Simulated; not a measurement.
# How settings change the result for liquid Al2O3 at 2400 K (210 atoms)

One fixed geometry of liquid Al2O3 at 2400 K (210 atoms) is solved on a ladder of settings. A setting counts as converged where the r.m.s. difference of forces stays under 1 % of the r.m.s. force.

Method: Kohn-Sham DFT, PBE, PAW (set soft_2), plane waves.

### Step 1. The starting structure

The cell holds 210 atoms: 84 Al and 126 O. Its edges and angles: a = 13.450 Å, b = 13.450 Å, c = 13.450 Å, α = 90.0°, β = 90.0°, γ = 90.0°. 210 atoms (84 Al, 126 O) placed at random at 2.92 g/cm³, melted at 4500 K for 20 ps at fixed volume with the Morse and Coulomb pair potential with partial charges (Pedone, Malavasi, Menziani, Cormack and Segre, J. Phys. Chem. B 110, 11780 (2006)). Snapshot at the end of a hold of 20 ps at 2400 K and fixed volume. The starting density is a measured one.

What the set-up can't give: The starting topology of bonds comes from the classical model, and needn't be the one that DFT or experiment would give. Sampling is at Γ alone, for a cell whose shortest periodic width is 13 Å.

### Step 2. Plane-wave single point

The first run fixes the reference, at a cutoff of 420 eV.

input.yaml

```yaml
crystal:
  lattice:
    - [13.4504, 0.0, 0.0]
    - [0.0, 13.4504, 0.0]
    - [0.0, 0.0, 13.4504]
  atoms:
    - { symbol: Al, position: [0.64976, 0.3928, 0.22662] }
    - { symbol: Al, position: [0.64997, 0.11769, 0.71219] }
    - { symbol: Al, position: [0.31376, 0.70862, 0.30561] }
    - { symbol: Al, position: [0.20394, 0.26838, 0.11676] }
    - { symbol: Al, position: [0.70573, 0.57011, 0.88272] }
    - { symbol: Al, position: [0.90584, 0.23642, 0.07167] }
    - { symbol: Al, position: [0.18677, 0.44508, 0.60456] }
    - { symbol: Al, position: [0.93804, 0.99586, 0.12281] }
    - { symbol: Al, position: [0.87339, 0.08217, 0.85175] }
    - { symbol: Al, position: [0.34147, 0.6749, 0.76361] }
    - { symbol: Al, position: [0.32437, 0.06934, 0.87413] }
    - { symbol: Al, position: [0.10107, 0.74802, 0.76215] }
    - { symbol: Al, position: [0.51763, 0.88634, 0.3611] }
    - { symbol: Al, position: [0.60773, 0.34156, 0.69347] }
    - { symbol: Al, position: [0.64841, 0.93105, 0.98723] }
    - { symbol: Al, position: [0.3431, 0.89062, 0.7359] }
    - { symbol: Al, position: [0.68624, 0.74054, 0.29475] }
    - { symbol: Al, position: [0.15634, 0.28722, 0.48433] }
    - { symbol: Al, position: [0.75725, 0.01674, 0.35905] }
    - { symbol: Al, position: [0.61728, 0.69686, 0.96474] }
    - { symbol: Al, position: [0.38171, 0.55783, 0.59031] }
    - { symbol: Al, position: [0.1246, 0.93302, 0.50924] }
    - { symbol: Al, position: [0.15701, 0.85918, 0.24335] }
    - { symbol: Al, position: [0.23142, 0.72682, 0.97556] }
    - { symbol: Al, position: [0.94847, 0.65826, 0.34318] }
    - { symbol: Al, position: [0.81689, 0.27162, 0.72221] }
    - { symbol: Al, position: [0.73962, 0.89621, 0.17706] }
    - { symbol: Al, position: [0.31721, 0.54106, 0.97414] }
    - { symbol: Al, position: [0.99382, 0.6702, 0.59446] }
    - { symbol: Al, position: [0.93649, 0.46518, 0.46516] }
    - { symbol: Al, position: [0.17992, 0.16984, 0.71565] }
    - { symbol: Al, position: [0.77616, 0.37684, 0.04538] }
    [... 172 atom lines left out ...]
    - { symbol: O, position: [0.83496, 0.58976, 0.8224] }
    - { symbol: O, position: [0.0269, 0.50822, 0.89869] }
    - { symbol: O, position: [0.67366, 0.21127, 0.62266] }
    - { symbol: O, position: [0.05671, 0.3138, 0.57594] }
    - { symbol: O, position: [0.36727, 0.6193, 0.21771] }
    - { symbol: O, position: [0.64146, 0.43895, 0.09141] }
kpoints:
  mp_grid: { grid: [1, 1, 1] }
hamiltonian:
  xc: pbe
scf:
  occupations: { method: fermi_dirac, width: 0.05 }
output:
  forces: true
  stress: true
  populations: intrinsic
  dos:
    method: { smearing: { sigma: 0.15 } }
    de: 0.1
    projected: { site_lists: { Al: [Al], O: [O] } }
  eigenvalues: true
  write_density: true
  write_potential: true
  volumetric_format: npy
```

On the command line:

```console
$ dft run input.yaml --threads 16 --pin off --max-ram 31232MiB --backend cpu --events-out ev --progress --plain --runs-dir out
```

Numbers of over 12 decimals in the logs are rounded to 6 here.

Output:

```text
Engine: dft, x86_64-unknown-linux-gnu
Pseudopotentials: kind: paw
Pseudopotential: Al, paw, valence charge 3, recommended cutoff 420 eV (normal), Al.paw
Pseudopotential: O, paw, valence charge 6, recommended cutoff 420 eV (normal), O.paw
Functional definition: PBE
  parameter kappa = 0.804
  parameter beta = 0.066725
  exchange = pbe_x(kappa = kappa, mu = beta*pi^2/3)
  correlation = pbe_c(beta = beta)
Crystal: 210 atoms, lattice volume = 2433.356 Å³
Basis set: ecut = 420 eV, 47497 PW (Γ), exchange–correlation on 180×180×180 points (8 copies of the dense FFT grid, shifted against one another)
Bands: 714, of which v1, the nominal top of the filled ones, is band 504 counted from 1 (503 counted from 0)
Symmetry: 1 space group operations
Space group: P1 (ITA 1), of the structure as read, at distance tolerance 1.3e-4 Å
k-points: 1
Non-local potential: Al, projectors of the file, l = 0: 2, l = 1: 2, l = 2: 1
Non-local potential: O, projectors of the file, l = 0: 2, l = 1: 2, l = 2: 1
PAW form: soft (Blöchl's): semilocal exchange-correlation on the pseudo side does not see the compensation charge
PAW one-centre angular grid: Al, 110 points (default); XC on 64 Gauss nodes
PAW one-centre angular grid: O, 110 points (default); XC on 64 Gauss nodes
Initial density: superposition of atomic densities (neutral atoms: chi_scale 0, normalization atom), corrected by the library's trained network
Initial wavefunctions: pseudopotential atomic-orbital guess
Functional: x = pbe(κ = 0.804, μ = 0.219515), c = pbe(β = 0.066725)
SCF iter   1: F=—  HF=-116830.749028 eV  |F-HF|=—  |Δ(HF+E_count)|=         —  Δρ=3.52e-3  dr2=4.68e-1  ethr=1.77e-3  ⟨swp⟩=6.0  Hψ=3203  notcnv=0  defer=76
preconditioner: auto → Resta (q_TF=auto, 2.356 Å⁻¹)  ε∞=3.7  [insulator: Δε(μ)=1.434 eV  Ē_g=14.570 eV  σ=0.050 eV  W_gap=1.00  n_scr=514 (ndim 8)  ℏωp=23.9 eV  f_vac=0.036  D(μ)=0.00/eV (n_scr^D=0)  ε∞_Penn≈3.7]
SCF iter   2: F=—  HF=-116830.679545 eV  |F-HF|=—  |Δ(HF+E_count)|=   6.95e-2  Δρ=1.94e-3  dr2=1.12e-1  ethr=4.64e-5  ⟨swp⟩=2.0  Hψ=1215  notcnv=0  defer=201
SCF iter   3: F=—  HF=-116830.674522 eV  |F-HF|=—  |Δ(HF+E_count)|=   5.02e-3  Δρ=9.43e-4  dr2=3.62e-2  ethr=1.12e-5  ⟨swp⟩=2.0  Hψ=919  notcnv=0  defer=201
SCF iter   4: F=—  HF=-116830.670577 eV  |F-HF|=—  |Δ(HF+E_count)|=   3.95e-3  Δρ=3.48e-4  dr2=3.10e-3  ethr=3.59e-6  ⟨swp⟩=2.0  Hψ=918  notcnv=0  defer=201
SCF iter   5: F=—  HF=-116830.670662 eV  |F-HF|=—  |Δ(HF+E_count)|=   8.48e-5  Δρ=2.16e-4  dr2=1.06e-3  ethr=3.07e-7  ⟨swp⟩=2.0  Hψ=1237  notcnv=0  defer=203
SCF iter   6: F=—  HF=-116830.670672 eV  |F-HF|=—  |Δ(HF+E_count)|=   9.71e-6  Δρ=5.65e-5  dr2=7.73e-5  ethr=1.05e-7  ⟨swp⟩=2.0  Hψ=926  notcnv=0  defer=203
SCF iter   7: F=—  HF=-116830.672470 eV  |F-HF|=—  |Δ(HF+E_count)|=   1.80e-3  Δρ=3.28e-5  dr2=2.47e-5  ethr=7.67e-9  ⟨swp⟩=2.0  Hψ=1015  notcnv=0  defer=203
SCF iter   8: F=—  HF=-116830.672478 eV  |F-HF|=—  |Δ(HF+E_count)|=   8.19e-6  Δρ=1.14e-5  dr2=3.36e-6  ethr=2.45e-9  ⟨swp⟩=2.0  Hψ=918  notcnv=0  defer=203
SCF iter   9: F=—  HF=-116830.672481 eV  |F-HF|=—  |Δ(HF+E_count)|=   2.87e-6  Δρ=7.90e-6  dr2=1.45e-6  ethr=3.33e-10  ⟨swp⟩=2.0  Hψ=1015  notcnv=0  defer=203
SCF iter  10: F=—  HF=-116830.672481 eV  |F-HF|=—  |Δ(HF+E_count)|=   9.79e-8  Δρ=2.31e-6  dr2=1.31e-7  ethr=1.44e-10  ⟨swp⟩=2.0  Hψ=973  notcnv=0  defer=203
SCF iter  11: F=-116830.672481 eV  HF=-116830.672481 eV  |F-HF|=5.68e-9  |Δ(HF+E_count)|=   1.13e-7  Δρ=1.46e-6  dr2=4.98e-8  ethr=9.92e-12  ⟨swp⟩=19.0  Hψ=5568  notcnv=0
SCF 1 converged in 11 iterations: F = -116830.672481 eV  dr2 = 4.98e-8
  greatest PAW one-centre occupation: 0.875 electrons in one spin orbital (limit 2), on the O atom at site 110 (counted from 0), in its partial waves of l = 0
SCF converged after 11 iterations
Free energy (F): -116830.672481 eV
Harris-Foulkes:  -116830.672481 eV  (|F-HF|=5.68e-9)
Internal energy: -116830.672425 eV  (E = F + TS)
E sigma→0 (E₀):  -116830.672453 eV
Entropy (-TS):   -0.000056 eV (-0.000 meV/atom)
Fermi energy:    6.488435 eV
--- Per-component energies (eV) ---
  E_band       = -1971.031764
  E_kinetic    = 24532.209175
  E_local      = -57004.161233  (includes V_loc(G=0)·N_el)
  E_nonlocal   = 6890.604382
  E_hartree    = 21481.021029
  E_xc         = -12754.332307
  E_vxc        = -14449.604523  (∫ρ·V_xc dr)
  E_paw        = -59262.908407  (= ΣΔE_a)
  E_vpaw       = -4902.443326  (= ΣTr[D̂ρ^β])
  E_aug_tail   = 0.316252  (compensation charges beyond the density's cutoff)
  E_ewald      = -40713.421315
  E_smearing   = -0.000056  (= −TS)
  E_closure    = 0.000000  (closes the sum)
  Σ components = -116830.672481   (vs F -116830.672481, Δ=0.00e0)
--- Forces (eV/Å), atoms counted from 1 ---
  atom   1  Al    -8.26720266     3.24812516    -7.13813546
  atom   2  Al     0.51461953     1.18590169     3.78177344
  atom   3  Al     0.98308936    -2.34617371     3.97369876
  atom   4  Al    -6.02548463     2.63591191    -0.22426373
  atom   5  Al     2.42592816    -3.30870267    -0.92955570
  atom   6  Al     3.63081642     0.83758688    -4.83420833
  atom   7  Al     1.44653846     0.70529150    -2.13327377
  atom   8  Al     1.49993796    -0.34849345    -1.83028289
  atom   9  Al    -5.23696893     3.15493238    -3.19054230
  atom  10  Al    -3.14051959     2.90048557    -0.83618421
  atom  11  Al    -0.87451188     0.21845254     4.94356113
  atom  12  Al     4.28716532     3.92537204    -0.37603635
  atom  13  Al     0.65759502    -2.52028214     2.19846046
  atom  14  Al     1.33916013    -4.42340987    -1.21966260
[...]
atom 209  O      3.78039491     3.25871938     1.54846119
  atom 210  O      0.08983095    -1.19203242    -0.21496673
  max |Σ_I F_I| component: 1.90e-4 eV/Å
--- Stress (GPa, compression-positive) ---
        9.021418      -2.041417       0.488572
       -2.041418       5.189894      -1.170851
        0.488572      -1.170847       4.418412
  P = ⅓ Tr σ = 6.2099 GPa (62.099 kbar)
--- Band table (eV) ---
  k-point 0: bands = ["-16.2049", "-15.3431", "-15.2314", "-15.0779", [... 698 levels ...], "15.2754", "15.3310", "15.3685", "15.3862", "15.4032", "15.4372", "15.4689", "15.4757", "15.4943", "15.5269", "15.5524", "15.5663"]
--- intrinsic populations: 210 sites ---
  site symbol       q [e]
     0     Al      1.6635
     1     Al      1.6917
     2     Al      1.7119
[...]
209      O      6.8513
  spilling = 0.000000 (of n_electrons = 1008.000000)
```

Elapsed: 13 s, on 16 threads of AMD EPYC 9R45, shared host; peak memory 4.3 GiB; 2.8 min of CPU time.

In the SCF lines HF is the Harris–Foulkes energy and dr2 the Hartree energy of the density residual, in eV; the loop may stop once dr2 is under the threshold and the program's other checks hold. Hψ counts applications of the Hamiltonian.

The run gave:

| Property | Result |
| --- | --- |
| free energy | -116830.6725 eV |
| free energy per atom | -556.3365 eV/atom |
| SCF cycles | 11 |
| pressure | 6.21 GPa |
| r.m.s. force component | 2.555 eV/Å |
| longest force | 11.71 eV/Å |
| Fermi energy | 6.488 eV |
| gap (highest filled to lowest empty level) | 1.063 eV |

The r.m.s. force component of 2.6 eV/Å and the pressure of 6.2 GPa set the scale for the differences below.

### Step 3. Support functions low

With localised support functions most steps grow linearly with size, though the diagonalisation grows faster unless the density matrix is cut; this run measures error and cost at this size.

This step: Kohn-Sham DFT, PBE, PAW (set soft_2), localised support functions (low).

input.yaml, the sections that differ from step 2:

```yaml
scf:
  occupations: { method: fermi_dirac, width: 0.05 }
  eigensolver: { kind: { support_functions: { accuracy: low } } }
  max_iter: 150
output:
  forces: true
  stress: true
  populations: true
  dos:
    method: { smearing: { sigma: 0.1 } }
    de: 0.1
    projected: { site_lists: { Al: [Al], O: [O] } }
  eigenvalues: true
# crystal, kpoints, hamiltonian: as in step 2
```

Output:

```text
Warning: scf.eigensolver.kind.support_functions: disabling space-group detection — the functions' gradient is summed over unrotated k-points, so no spatial operation reduces the k-mesh or symmetrises the density; time reversal is kept, so that k and −k are solved as one point where they differ and the mesh holds both, and exact exchange and, on two spinor components, a DFT+U term hold to it where the run has them: [...]
settings of this run that can trade accuracy for cost: scf.eigensolver.kind.support_functions; scf.eigensolver.kind.support_functions.accuracy: low [...]
[...]
Crystal: 210 atoms, lattice volume = 2433.356 Å³
Basis set: ecut = 420 eV, 47497 PW (Γ), exchange–correlation on 192×192×192 points (8 copies of the dense FFT grid, shifted against one another)
Bands: 605, of which v1, the nominal top of the filled ones, is band 504 counted from 1 (503 counted from 0)
Symmetry: 1 space group operations
k-points: 1
[...]
SCF iter   1: F=—  HF=-116827.899215 eV  |F-HF|=—  |Δ(HF+E_count)|=         —  Δρ=1.36e-1  dr2=4.69e2  ethr=1.00e-1
[...]
SCF iter  12: F=—  HF=-116831.586800 eV  |F-HF|=—  |Δ(HF+E_count)|=   3.98e-3  Δρ=3.67e-5  dr2=4.55e-5  ethr=2.83e-8  κ⁻¹=7.2e-5(r=7)
SCF iter  13: F=-116831.594066 eV  HF=-116831.594074 eV  |F-HF|=8.14e-6  |Δ(HF+E_count)|=   7.27e-3  Δρ=2.75e-5  dr2=1.99e-5  ethr=4.51e-9
SCF 1 converged in 13 iterations: F = -116831.653438 eV  dr2 = 1.99e-5
[...]
output.dos: on the support functions the solved levels are converged up to 5.000 eV from the Fermi level, so that the curves end at 4.406 eV, below the run's highest bands: a larger scf.n_extra_bands or scf.max_iter (beside forces or a stress its default or more) can extend them
SCF converged after 13 iterations
Stability not checked: this state was not tested for a lower state beside it, because the mixer in use, unlike msr1, does not test its closes by its own steps (another_mixer; see scf.mixing.algorithm and scf.lower_state_search)
Free energy (F): -116831.653438 eV
[...]
Internal energy: -116831.653382 eV  (E = F + TS)
E sigma→0 (E₀):  -116831.653410 eV
Entropy (-TS):   -0.000056 eV (-0.000 meV/atom)
Fermi energy:    6.488606 eV
[...]
Σ components = -116831.653438   (vs F -116831.653438, Δ=0.00e0)
--- Forces (eV/Å), atoms counted from 1 ---
  atom   1  Al    -8.26578759     3.24852242    -7.13797671
  atom   2  Al     0.51339333     1.18701937     3.78106645
  atom   3  Al     0.98329550    -2.34746471     3.97368451
  atom   4  Al    -6.02470765     2.63508821    -0.22391375
[...]
atom 210  O      0.08961966    -1.19236616    -0.21377469
  max |Σ_I F_I| component: 5.29e-3 eV/Å
--- Stress (GPa, compression-positive) ---
        9.042063      -2.041403       0.489983
       -2.041402       5.212514      -1.170335
        0.489984      -1.170332       4.439974
  P = ⅓ Tr σ = 6.2315 GPa (62.315 kbar)
--- Band table (eV) ---
[...]
--- Löwdin populations: 210 sites ---
  site symbol       q [e]
     0     Al      1.6543
     1     Al      1.6846
     2     Al      1.7044
[...]
209      O      6.7936
  spilling = 0.008836 (of n_electrons = 1008.000000)
[...]
```

Elapsed: 38 s, on 16 threads; peak memory 4.9 GiB.

The program notes that the band table was not solved further than the SCF left it and it switched symmetry off.

Keys that differ from the reference: support_functions.accuracy = "low" and scf.max_iter = 150.

Forces differ from the reference by 0.97 meV/Å r.m.s., 0.038 % of their size, well within a tolerance of 1 %; the energy by -4.7 meV/atom and the pressure by +0.022 GPa. It took 38 s and 13 cycles; the reference's time can't be set against it, since the two runs asked for unlike analyses. The two runs also began from different starting densities, which bears on cycles and time.

### Step 4. Norm-conserving potentials (1240 eV)

Another set of potentials is tried, to see how much of the result hangs on them. Both sets freeze the same number of core electrons. Besides, the cutoff goes from 420 to 1240 eV.

This step: Kohn-Sham DFT, PBE, norm-conserving pseudopotentials, plane waves.

input.yaml, the sections that differ from step 3:

```yaml
hamiltonian:
  xc: pbe
  pseudopotentials: { kind: nc }
scf:
  occupations: { method: fermi_dirac, width: 0.05 }
output:
  forces: true
  stress: true
  populations: true
  dos:
    method: { smearing: { sigma: 0.15 } }
    de: 0.1
    projected: { site_lists: { Al: [Al], O: [O] } }
  eigenvalues: true
# crystal, kpoints: as in step 3
```

Output:

```text
[...]
Crystal: 210 atoms, lattice volume = 2433.356 Å³
Basis set: ecut = 1240 eV, 241377 PW (Γ), exchange–correlation on 320×320×320 points (8 copies of the dense FFT grid, shifted against one another)
Bands: 714, of which v1, the nominal top of the filled ones, is band 504 counted from 1 (503 counted from 0)
Symmetry: 1 space group operations
[...]
k-points: 1
[...]
SCF iter   1: F=—  HF=-72863.591986 eV  |F-HF|=—  |Δ(HF+E_count)|=         —  Δρ=1.36e-1  dr2=4.65e2  ethr=3.10e-3  ⟨swp⟩=6.0  Hψ=3209  notcnv=0  defer=62
[...]
SCF iter  14: F=—  HF=-72728.985468 eV  |F-HF|=—  |Δ(HF+E_count)|=   3.07e-7  Δρ=2.31e-6  dr2=1.06e-7  ethr=4.26e-11  ⟨swp⟩=2.0  Hψ=1015  notcnv=0  defer=203
SCF iter  15: F=-72728.985469 eV  HF=-72728.985469 eV  |F-HF|=7.73e-9  |Δ(HF+E_count)|=   2.28e-8  Δρ=1.26e-6  dr2=3.17e-8  ethr=9.92e-12  ⟨swp⟩=16.0  Hψ=4957  notcnv=0
SCF 1 converged in 15 iterations: F = -72728.985469 eV  dr2 = 3.17e-8
SCF converged after 15 iterations
Free energy (F): -72728.985469 eV
[...]
Internal energy: -72728.985409 eV  (E = F + TS)
E sigma→0 (E₀):  -72728.985439 eV
Entropy (-TS):   -0.000059 eV (-0.000 meV/atom)
Fermi energy:    6.441799 eV
[...]
Σ components = -72728.985469   (vs F -72728.985469, Δ=0.00e0)
--- Forces (eV/Å), atoms counted from 1 ---
  atom   1  Al    -8.25875380     3.27170807    -7.12849853
  atom   2  Al     0.49552134     1.20192257     3.76863771
  atom   3  Al     1.02366466    -2.36425163     3.99023981
  atom   4  Al    -6.01687693     2.62298516    -0.22717530
[...]
atom 210  O      0.09624400    -1.20747396    -0.20117807
  max |Σ_I F_I| component: 5.76e-5 eV/Å
--- Stress (GPa, compression-positive) ---
        8.986144      -2.032214       0.487309
       -2.032214       5.089632      -1.178331
        0.487309      -1.178331       4.302860
  P = ⅓ Tr σ = 6.1262 GPa (61.262 kbar)
--- Band table (eV) ---
[...]
--- Löwdin populations: 210 sites ---
  site symbol       q [e]
     0     Al      1.6872
     1     Al      1.7122
     2     Al      1.7270
[...]
209      O      6.7815
  spilling = 0.008958 (of n_electrons = 1008.000000)
```

The job ended after 48 s (16 threads; peak memory 17 GiB).

Forces differ from the reference by 23 meV/Å r.m.s., 0.91 % of their size; the pressure by -0.084 GPa and the gap by -0.0057 eV. It took 48 s and 15 cycles; the reference's time can't be set against it, since the two runs asked for unlike analyses.

(Continued in part 2 of 2.)

[Logs are printed without paths, hosts, clocks, repeated set-up lines and the standing remarks that a program may print on its own settings, such as how far it seeks lower states.]

[Hosts, paths, dates, database ids (printed as entryN), source tags and the programs' standing remarks are cut or masked in the printed files.]
